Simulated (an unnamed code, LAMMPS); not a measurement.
## How settings change the result for aqueous H3O+ and HSO4-, 1.6 mol of acid per kg of water at 300 K (224 atoms)

One fixed geometry of aqueous H3O+ and HSO4-, 1.6 mol of acid per kg of water at 300 K (224 atoms) is solved on a ladder of settings. A setting counts as converged where the r.m.s. difference of forces stays under 1 % of the r.m.s. force.

Method: Kohn-Sham DFT, PBE+D4, PAW (set soft_2), plane waves, in the unnamed code.

This is a report of a sequence of runs, with most program output left out.

### 1. Starting point

The cell holds 224 atoms: 78 O, 2 S and 144 H. Cell: a = 13.037 Å, b = 13.037 Å, c = 13.037 Å, α = 90.0°, β = 90.0°, γ = 90.0°. 68 H2O, 2 H3O+, 2 HSO4- placed at random, at 1.09 g/cm³; overlaps pushed apart, then 10 ps at 420 K with MMFF94 bonds, angles, torsions, charges and radii (Halgren, J. Comput. Chem. 17, 490 (1996)) in harmonic and 12-6 forms; SPC/E water (Berendsen, Grigera and Straatsma, J. Phys. Chem. 91, 6269 (1987)). Snapshot after 20 ps at 300 K and fixed volume.

What the set-up can't give: The network of contacts between molecules at the start is that of the classical potential that made the cell, and needn't be the one that DFT or experiment would give. The density was typed from a rule of thumb and may lie off the real one at this temperature. The Brillouin zone is sampled at Γ only, in a cell whose shortest periodic width is 13 Å.

### 2. How the cell was made

A classical potential supplies the starting structure, since it reaches far longer times than DFT.

This step: classical MD, MMFF94 bonds, angles, torsions, charges and radii (Halgren, J. Comput. Chem. 17, 490 (1996)) in harmonic and 12-6 forms; SPC/E water (Berendsen, Grigera and Straatsma, J. Phys. Chem. 91, 6269 (1987)) (LAMMPS 22 Jul 2025 - Update 4).

File in.lmp:

```
# aqueous H3O+ and HSO4-, 1.6 mol of salt per kg of water
units real
atom_style full
boundary p p p
bond_style harmonic
angle_style harmonic
dihedral_style opls
improper_style harmonic
special_bonds lj 0 0 0.5 coul 0 0 0.75
read_data data.lmp
neigh_modify delay 0 every 1 check yes one 4000
comm_modify cutoff 12.0
timestep 0.5
thermo_style custom step time temp pe press density
thermo_modify norm yes
# push overlapping molecules apart
pair_style soft 2.6
pair_coeff * * 0.0
variable a equal ramp(1,60)
fix ad all adapt 1 pair soft a * * v_a
velocity all create 420 874266 mom yes dist gaussian
fix lim all nve/limit 0.03
fix lan all langevin 420 420 50 874267 zero yes
thermo 1000
run 3000 post no
unfix ad
pair_style lj/cut/coul/long 9.0
pair_modify mix arithmetic tail yes
pair_coeff 1 1 0.0763 3.0430   # O
pair_coeff 2 2 0.2681 3.4180   # S
pair_coeff 3 3 0.0763 3.0960   # O
pair_coeff 4 4 0.0100 1.2000   # H
pair_coeff 5 5 0.0763 3.3270   # O
pair_coeff 6 6 0.1553 3.1660   # O
# [... 20 lines left out ...]
compute msd all msd com yes
thermo 5000
fix md all nvt temp 300 300 100
run 20000 post no
print "== T300: mean square displacement over the hold $(c_msd[4]:%.2f) A^2"
unfix md
uncompute msd
write_dump all custom T300.dump id type xs ys zs modify sort id
```

The run is started by

```
$ lmp -in in.lmp -log none -nocite
```

The input also reads data.lmp (atoms, bonds and types; not printed here).

### 3. Plane-wave single point

This run is the reference for what follows, at a cutoff of 420 eV.

File input.yaml:

```yaml
crystal:
  lattice:
    - [13.03711, 0.0, 0.0]
    - [0.0, 13.03711, 0.0]
    - [0.0, 0.0, 13.03711]
  atoms:
    - { symbol: O, position: [0.55879, 0.09973, 0.99877] }
    - { symbol: S, position: [0.51929, 0.98298, 0.98719] }
    - { symbol: O, position: [0.54662, 0.9389, 0.08717] }
    - { symbol: O, position: [0.5756, 0.94521, 0.90047] }
    - { symbol: O, position: [0.40982, 0.00041, 0.96804] }
    - { symbol: H, position: [0.63117, 0.08371, 0.01478] }
    - { symbol: O, position: [0.13744, 0.38595, 0.1318] }
    - { symbol: S, position: [0.02873, 0.37475, 0.18164] }
    - { symbol: O, position: [0.05421, 0.39464, 0.28766] }
    - { symbol: O, position: [0.99408, 0.27391, 0.15474] }
    - { symbol: O, position: [0.9794, 0.45599, 0.13024] }
    - { symbol: H, position: [0.12273, 0.41901, 0.06365] }
    - { symbol: O, position: [0.90777, 0.86836, 0.79363] }
    - { symbol: H, position: [0.85623, 0.91016, 0.75896] }
    - { symbol: H, position: [0.87757, 0.83031, 0.85282] }
    - { symbol: H, position: [0.95216, 0.91752, 0.83027] }
    - { symbol: O, position: [0.58078, 0.91332, 0.5818] }
    - { symbol: H, position: [0.5408, 0.8719, 0.63266] }
    - { symbol: H, position: [0.54814, 0.90588, 0.51291] }
    - { symbol: H, position: [0.64914, 0.87677, 0.57979] }
    - { symbol: O, position: [0.32624, 0.33016, 0.12559] }
    - { symbol: H, position: [0.25486, 0.34836, 0.14696] }
    - { symbol: H, position: [0.32595, 0.26158, 0.09123] }
    - { symbol: O, position: [0.33047, 0.23413, 0.77411] }
    - { symbol: H, position: [0.26468, 0.19891, 0.79184] }
    - { symbol: H, position: [0.35124, 0.28012, 0.83188] }
    - { symbol: O, position: [0.45933, 0.80193, 0.22934] }
    - { symbol: H, position: [0.49702, 0.86197, 0.20003] }
    - { symbol: H, position: [0.43674, 0.75568, 0.17247] }
    - { symbol: O, position: [0.00282, 0.67992, 0.54136] }
    - { symbol: H, position: [0.9925, 0.61268, 0.50593] }
    - { symbol: H, position: [0.95719, 0.7328, 0.50966] }
    [... 186 atom lines left out ...]
    - { symbol: O, position: [0.85676, 0.28723, 0.41421] }
    - { symbol: H, position: [0.91111, 0.27809, 0.46756] }
    - { symbol: H, position: [0.84207, 0.36198, 0.40523] }
    - { symbol: O, position: [0.22923, 0.43607, 0.51909] }
    - { symbol: H, position: [0.22182, 0.50581, 0.48802] }
    - { symbol: H, position: [0.19194, 0.38477, 0.47595] }
kpoints:
  mp_grid: { grid: [1, 1, 1] }
hamiltonian:
  xc: pbe
  dispersion: d4
scf:
  occupations: { method: fermi_dirac, width: 0.025 }
output:
  forces: true
  stress: true
  populations: intrinsic
  dos:
    method: { smearing: { sigma: 0.1 } }
    de: 0.1
    projected: { site_lists: { H: [H], O: [O], S: [S] } }
  eigenvalues: true
  write_density: true
  write_potential: true
  volumetric_format: npy
  elf: true
```

The run is started by

```
$ dft run input.yaml --threads 8 --pin off --max-ram 15872MiB --backend cpu --events-out ev --progress --plain --runs-dir out
```

Wall time 27 s (8 threads of Arm Neoverse V2, shared host); peak memory 3.3 GiB; 3.4 min of CPU time.

The program notes that the exchange-correlation potential is rough where the density is thin.

The run gave:

* free energy: -48379.5935 eV
* free energy per atom: -215.9803 eV/atom
* SCF cycles: 9
* pressure: -1.125 GPa
* r.m.s. force component: 0.573 eV/Å
* longest force: 3.38 eV/Å
* Fermi energy: 0.2354 eV
* gap (highest filled to lowest empty level): 4.009 eV

The r.m.s. force component of 0.57 eV/Å and the pressure of -1.1 GPa set the scale for the differences below.

### 4. Charge -1 (spin polarised)

One electron is added with the atoms held, which probes the frontier levels; spin is allowed.

input.yaml, the sections that differ from step 3:

```yaml
total_charge: -1
scf:
  occupations: { method: fermi_dirac, width: 0.025 }
  lower_state_search: "off"
output:
  forces: true
  stress: true
  populations: intrinsic
  dos:
    method: { smearing: { sigma: 0.15 } }
    de: 0.1
    projected: { site_lists: { H: [H], O: [O], S: [S] } }
  eigenvalues: true
  write_density: true
  write_potential: true
  volumetric_format: npy
magnetization:
  spin_polarized: true
# crystal, kpoints, hamiltonian: as in step 3
```

The job ended after 35 s (8 threads; peak memory 5.2 GiB).

The program notes that spin was on with no starting moments.

Keys that differ from the reference: magnetization.spin_polarized = true, scf.lower_state_search = "off" and total_charge = -1.

Forces differ from the reference by 44 meV/Å r.m.s., 7.6 % of their size. The charged cell sits on a uniform background, and 2 levels, counted over both spins, are partly filled, with a moment of 0.00 μB; smearing, self-interaction or a start without moments can each leave the charge so.

Read from the output:

| Quantity | Value |
| --- | --- |
| free energy | -48377.4355 eV |
| free energy per atom | -215.9707 eV/atom |
| SCF cycles | 13 |
| pressure | -0.9679 GPa |
| r.m.s. force component | 0.5555 eV/Å |
| longest force | 3.527 eV/Å |
| Fermi energy | 2.262 eV |
| levels partly filled by over 2 per cent | 2 |

Length of the force by element and coordination:

| element | coordination | atoms | mean length of the force (eV/Å) | spread | least | most |
| --- | --- | --- | --- | --- | --- | --- |
| H | all | 144 | 0.895 | 0.339 | 0.0662 | 1.75 |
| O | all | 78 | 0.752 | 0.470 | 0.0943 | 3.53 |
| O | 1 | 6 | 1.59 | 0.953 | 0.579 | 3.53 |
| O | 2 | 70 | 0.676 | 0.312 | 0.0943 | 1.45 |
| O | 3 | 2 | 0.912 | 0.364 | 0.548 | 1.28 |
| S | all | 2 | 2.66 | 0.0487 | 2.61 | 2.70 |

Intrinsic-atomic-orbital charges by element and coordination:

| element | coordination | atoms | mean charge (e) | spread | least | most |
| --- | --- | --- | --- | --- | --- | --- |
| H | all | 144 | 0.377 | 0.0132 | 0.350 | 0.431 |
| O | all | 78 | -0.772 | 0.0473 | -0.867 | -0.567 |
| O | 1 | 6 | -0.841 | 0.017 | -0.867 | -0.816 |
| O | 2 | 70 | -0.771 | 0.0297 | -0.844 | -0.704 |
| O | 3 | 2 | -0.569 | 0.0019 | -0.571 | -0.567 |
| S | all | 2 | 2.46 | 0.0312 | 2.43 | 2.49 |

Density of states as counts of states in windows of 1 eV (from the Fermi level), total and the larger projections:

| from (eV) | to (eV) | total up | total down | O p | H s | O s |
| --- | --- | --- | --- | --- | --- | --- |
| -10 | -9 | 5.8 | 5.8 | 8.5 | 2.0 | 0.7 |
| -9 | -8 | 19.2 | 19.2 | 31.2 | 3.2 | 3.1 |
| -8 | -7 | 28.7 | 28.7 | 47.6 | 4.1 | 4.9 |
| -7 | -6 | 29.0 | 29.0 | 51.6 | 2.0 | 3.5 |
| -6 | -5 | 44.0 | 44.0 | 85.7 | 0.6 | 0.7 |
| -5 | -4 | 30.0 | 30.0 | 59.2 | 0.3 | 0.1 |
| -4 | -3 | 0.2 | 0.2 | 0.3 | 0.0 | 0.0 |
| -3 | -1 | 0.0 | 0.0 | 0.0 | 0.0 | 0.0 |
| -1 | 0 | 0.3 | 0.3 | 0.0 | 0.4 | 0.2 |
| 0 | 1 | 1.2 | 1.2 | 0.2 | 1.3 | 0.5 |
| 1 | 2 | 7.8 | 7.8 | 1.8 | 7.9 | 2.5 |
| 2 | 3 | 13.4 | 13.4 | 2.8 | 13.8 | 3.8 |
| 3 | 4 | 15.8 | 15.8 | 3.7 | 13.6 | 3.3 |
| 4 | 5 | 27.8 | 27.8 | 5.4 | 19.6 | 3.7 |

Between -26 and -10 eV lie 304 more states.

The levels nearest the highest filled one (over half full), pooled over k-points and spins:

| level less the highest filled one (eV) | occupation |
| --- | --- |
| -0.204 | 1 |
| -0.204 | 1 |
| -0.178 | 1 |
| -0.178 | 1 |
| 0 | 1 |
| 0 | 1 |
| 4.15 | 0.5 |
| 4.15 | 0.5 |
| 5.12 | 0 |
| 5.12 | 0 |
| 5.24 | 0 |
| 5.24 | 0 |

Valence density in the bc plane at fractional x = 0.015, with atoms of S and O and H within 0.2 Å of it. It is the smooth field of the valence electrons, not physical close to the nuclei.

Ten steps, logarithmic in the rise over the least value, from '0' (0.0 e/Å³) to '9' (6.1 e/Å³), each cell a mean:
```
76532368874200000000000000000000001357
76432357863100000000000000000000001257
43211134431000000000000000000000001134
11000001100000000000011111110000011111
00000000000000000000112245542100111100
00000000000000000000012368864100000000
23321000000000000000001368863100000001
57753100000000000000000135652100000013
79863212222100000000000124432000000024
67753355675310000000000246753100000013
45432467998520000001112469985200000012
33211246897420000123333568875210000012
86421112343200001367864333332100001247
98531001111100013578864211110000001369
87421000000001123566642100000000001257
33211221100013455332211000000000000123
10112332110124787421000000000000000000
00012333222235776420000001100000000000
10011223345556665431101233321111111111
21000112479876567764223467753233332232
11000001478876567886324568753133433222
10000001245543345764212345532112232111
21000012342211112321100112110000111133
43211235653100000000000000000000001256
```
Columns run along b (13.0 Å), rows up along c (13.0 Å). Atoms in or near the plane, at fractional coordinates: S at (0.37, 0.18), O at (0.68, 0.54), H at (0.68, 0.67), H at (0.46, 0.39), O at (0.00, 0.42), O at (0.23, 0.54), H at (0.16, 0.56).

Electrostatic potential energy in the bc plane at fractional x = 0.015, with atoms of S and O and H within 0.2 Å of it. With pseudopotentials it is smooth inside the atoms' cores, unlike the true potential.

Ten even steps from '0' (-34 eV) to '9' (5 eV), each cell a mean:
```
36778961059999999999999999999999999974
46878973369999999999999999999999999985
99999998999999999999999999999999999999
99999999999999999999999999999999999899
99999999999999999999999998899999999999
99999999999999999999999961159999999999
99999999999999999999999962169999999999
73389999999999999999999994059999999999
40059999999999999999999997689999999999
72489747557999999999999996579999999999
73688522000899999999998850008999999999
98899886213899999999997332148999999999
36999999999999999973379889999999999984
00799999999999998620069999999999999960
34899999999999987126799999999999999984
88999999999999877789999999999999999999
99999999999998414899999999999999999999
99999988899886314899999999999999999999
99999887887651002789999999999988999989
99999888840000000358987864589866889877
99999999940133111017986652379987889888
99999999987788777568998887899999999999
89999998758899999999999999999999999877
88999997437899999999999999999999999823
```
Columns run along b (13.0 Å; values clipped at the 3rd and 97th percentile), rows up along c (13.0 Å). Atoms in or near the plane, at fractional coordinates: S at (0.37, 0.18), O at (0.68, 0.54), H at (0.68, 0.67), H at (0.46, 0.39), O at (0.00, 0.42), O at (0.23, 0.54), H at (0.16, 0.56).

### 5. Accuracy high

The program's preset is set to high. The cutoff stays at 420 eV, so this doesn't test the plane-wave basis.

input.yaml, the sections that differ from step 4:

```yaml
scf:
  occupations: { method: fermi_dirac, width: 0.025 }
output:
  forces: true
  stress: true
  populations: true
  dos:
    method: { smearing: { sigma: 0.08 } }
    de: 0.1
    projected: { site_lists: { H: [H], O: [O], S: [S] } }
  eigenvalues: true
accuracy: high
# crystal, kpoints, hamiltonian: as in step 4
# total_charge: removed
# magnetization: removed
```

It took 29 s on 8 threads; peak memory 3.4 GiB.

Forces differ from the reference by 0.01 meV/Å r.m.s., 0.0017 % of their size, well within a tolerance of 1 %.

### 6. Cutoff 200 eV

A lower cutoff means fewer plane waves; the question is what that does to the forces. It goes from 420 to 200 eV.

input.yaml, the sections that differ from step 5:

```yaml
output:
  forces: true
  stress: true
  populations: intrinsic
  dos:
    method: { smearing: { sigma: 0.1 } }
    de: 0.1
    projected: { site_lists: { H: [H], O: [O], S: [S] } }
  eigenvalues: true
basis:
  ecutwfc: "200 eV"
# crystal, kpoints, hamiltonian, scf: as in step 5
# accuracy: removed
```

Wall time 14 s (8 threads); peak memory 1.4 GiB.

The program notes that the cutoff lies under the one recommended for these potentials.

Forces differ from the reference by 594 meV/Å r.m.s., 104 % of their size, far over a tolerance of 1 %; the energy by +2354 meV/atom, the pressure by -3.0 GPa and the gap by -0.46 eV. The setting is coarser than the default on purpose.

### 7. Functional r2SCAN+D4 (500 eV)

The meta-GGA r2SCAN uses the kinetic energy density as well as the density and its gradient. Besides, the parameters of the dispersion term change with the functional and the cutoff goes from 420 to 500 eV.

This step: Kohn-Sham DFT, r2SCAN+D4, PAW (set soft_2), plane waves (unnamed code).

Changes to input.yaml since step 6:

```diff
@@ -10,3 +10,3 @@
 hamiltonian:
-  xc: pbe
+  xc: r2scan
   dispersion: d4
@@ -23,3 +23 @@
   eigenvalues: true
-basis:
-  ecutwfc: "200 eV"
```

Wall time 50 s (8 threads); peak memory 6.3 GiB.

Forces differ from the reference by 272 meV/Å r.m.s., 47 % of their size; the pressure by -2.1 GPa and the gap by +0.62 eV. It took 50 s and 9 cycles; the reference's time can't be set against it, since the two runs asked for unlike analyses.

### 8. Spin polarised

Spin is switched on, but no starting moments are typed.

This step: Kohn-Sham DFT, PBE+D4, PAW (set soft_2), plane waves (unnamed code).

input.yaml, the sections that differ from step 7:

```yaml
hamiltonian:
  xc: pbe
  dispersion: d4
scf:
  occupations: { method: fermi_dirac, width: 0.025 }
  lower_state_search: "off"
output:
  forces: true
  stress: true
  populations: true
  dos:
    method: { smearing: { sigma: 0.1 } }
    de: 0.1
    projected: { site_lists: { H: [H], O: [O], S: [S] } }
  eigenvalues: true
magnetization:
  spin_polarized: true
# crystal, kpoints: as in step 7
```

Run time: 29 s. Hardware: 8 threads; peak memory 3.7 GiB.

Keys that differ from the reference: magnetization.spin_polarized = true and scf.lower_state_search = "off".

Forces differ from the reference by 0.014 meV/Å r.m.s., 0.0024 % of their size. The run ended on the unpolarised solution; from a start without moments that doesn't show that none is preferred.

The run gave:

```yaml
free_energy: -48379.5935 eV
free_energy_per_atom: -215.9803 eV/atom
scf_cycles: 11
pressure: -1.126 GPa
r_m_s_force_component: 0.573 eV/Å
longest_force: 3.38 eV/Å
fermi_energy: 0.2354 eV
spacing_of_highest_filled_and_lowest_empty_level: 4.009 eV
spilling_of_the_projection: 0.01184
```

Length of the force by element and coordination:

| element | coordination | atoms | mean length of the force (eV/Å) | spread | least | most |
| --- | --- | --- | --- | --- | --- | --- |
| H | all | 144 | 0.925 | 0.353 | 0.0721 | 1.83 |
| O | all | 78 | 0.77 | 0.454 | 0.0857 | 3.38 |
| O | 1 | 6 | 1.53 | 0.892 | 0.621 | 3.38 |
| O | 2 | 70 | 0.701 | 0.322 | 0.0857 | 1.48 |
| O | 3 | 2 | 0.922 | 0.347 | 0.575 | 1.27 |
| S | all | 2 | 2.93 | 0.0525 | 2.88 | 2.98 |

Löwdin charges by element and coordination (they lack the spilled electrons, 0.033 e an atom on average):

| element | coordination | atoms | mean charge (e) | spread | least | most |
| --- | --- | --- | --- | --- | --- | --- |
| H | all | 144 | 0.390 | 0.0141 | 0.361 | 0.442 |
| O | all | 78 | -0.689 | 0.043 | -0.758 | -0.473 |
| O | 1 | 6 | -0.702 | 0.0136 | -0.719 | -0.683 |
| O | 2 | 70 | -0.694 | 0.0264 | -0.758 | -0.636 |
| O | 3 | 2 | -0.475 | 0.0022 | -0.477 | -0.473 |
| S | all | 2 | 2.52 | 0.0348 | 2.48 | 2.55 |

States in the cell by windows of 1 eV, zero at the Fermi level; the larger projections on atomic orbitals stand beside the total:

| from (eV) | to (eV) | total up | total down | O p | H s | O s |
| --- | --- | --- | --- | --- | --- | --- |
| -10 | -9 | 28.6 | 28.6 | 39.3 | 16.1 | 0.6 |
| -9 | -8 | 35.1 | 35.1 | 49.0 | 19.0 | 1.0 |
| -8 | -7 | 6.4 | 6.4 | 9.5 | 2.3 | 0.6 |
| -7 | -6 | 19.1 | 19.1 | 31.1 | 3.2 | 3.1 |
| -6 | -5 | 28.7 | 28.7 | 47.6 | 4.0 | 4.9 |
| -5 | -4 | 29.0 | 29.0 | 51.8 | 2.0 | 3.4 |
| -4 | -3 | 42.9 | 42.9 | 83.6 | 0.6 | 0.8 |
| -3 | -2 | 30.0 | 30.0 | 59.0 | 0.3 | 0.1 |
| -2 | -1 | 0.5 | 0.5 | 1.1 | 0.0 | 0.0 |
| -1 | 1 | 0.0 | 0.0 | 0.0 | 0.0 | 0.0 |
| 1 | 2 | 0.4 | 0.4 | 0.0 | 0.5 | 0.2 |
| 2 | 3 | 1.4 | 1.4 | 0.3 | 1.3 | 0.5 |
| 3 | 4 | 7.6 | 7.6 | 1.8 | 7.7 | 2.4 |
| 4 | 5 | 13.3 | 13.3 | 2.7 | 13.7 | 3.8 |

Between -26 and -10 eV lie 179 more states.

The levels nearest the highest filled one (over half full), pooled over k-points and spins:

| level less the highest filled one (eV) | occupation |
| --- | --- |
| -0.230 | 1 |
| -0.230 | 1 |
| -0.215 | 1 |
| -0.215 | 1 |
| 0 | 1 |
| 0 | 1 |
| 4.01 | 0 |
| 4.01 | 0 |
| 4.95 | 0 |
| 4.95 | 0 |
| 5.10 | 0 |
| 5.10 | 0 |

### 9. Support functions high

With localised support functions most steps grow linearly with size, though the diagonalisation grows faster unless the density matrix is cut; this run measures error and cost at this size. Besides, the program derives a nominal cutoff of 631 eV for this run, against the reference's 420.

This step: Kohn-Sham DFT, PBE+D4, PAW (set soft_2), localised support functions (high) (unnamed code).

Changes to input.yaml since step 8:

```diff
@@ -14,3 +14,4 @@
   occupations: { method: fermi_dirac, width: 0.025 }
-  lower_state_search: "off"
+  eigensolver: { kind: { support_functions: { accuracy: high } } }
+  max_iter: 150
 output:
@@ -24,3 +25 @@
   eigenvalues: true
-magnetization:
-  spin_polarized: true
```

Elapsed: 4.8 min, on 8 threads; peak memory 14 GiB.

The program notes that the band table was not solved further than the SCF left it, no search for missed states was made and it switched symmetry off.

Keys that differ from the reference: support_functions.accuracy = "high" and scf.max_iter = 150.

Forces differ from the reference by 12 meV/Å r.m.s., 2.1 % of their size, over a tolerance of 1 %; the energy by -5.9 meV/atom and the pressure by -0.087 GPa. It took 4.8 min and 18 cycles; the reference's time can't be set against it, since the two runs asked for unlike analyses.

(Continued in part 2 of 2.)

[Logs are printed without paths, hosts, clocks, repeated set-up lines and the standing remarks that a program may print on its own settings, such as how far it seeks lower states.]

[Hosts, paths, dates, database ids (printed as entryN), source tags and the programs' standing remarks are cut or masked in the printed files.]

[The MMFF94 radii named for the starting cell were scaled by 0.96; in molecules described by MMFF94, hydrogen bound to N, O or S took a small fixed 12-6 site in their place.]
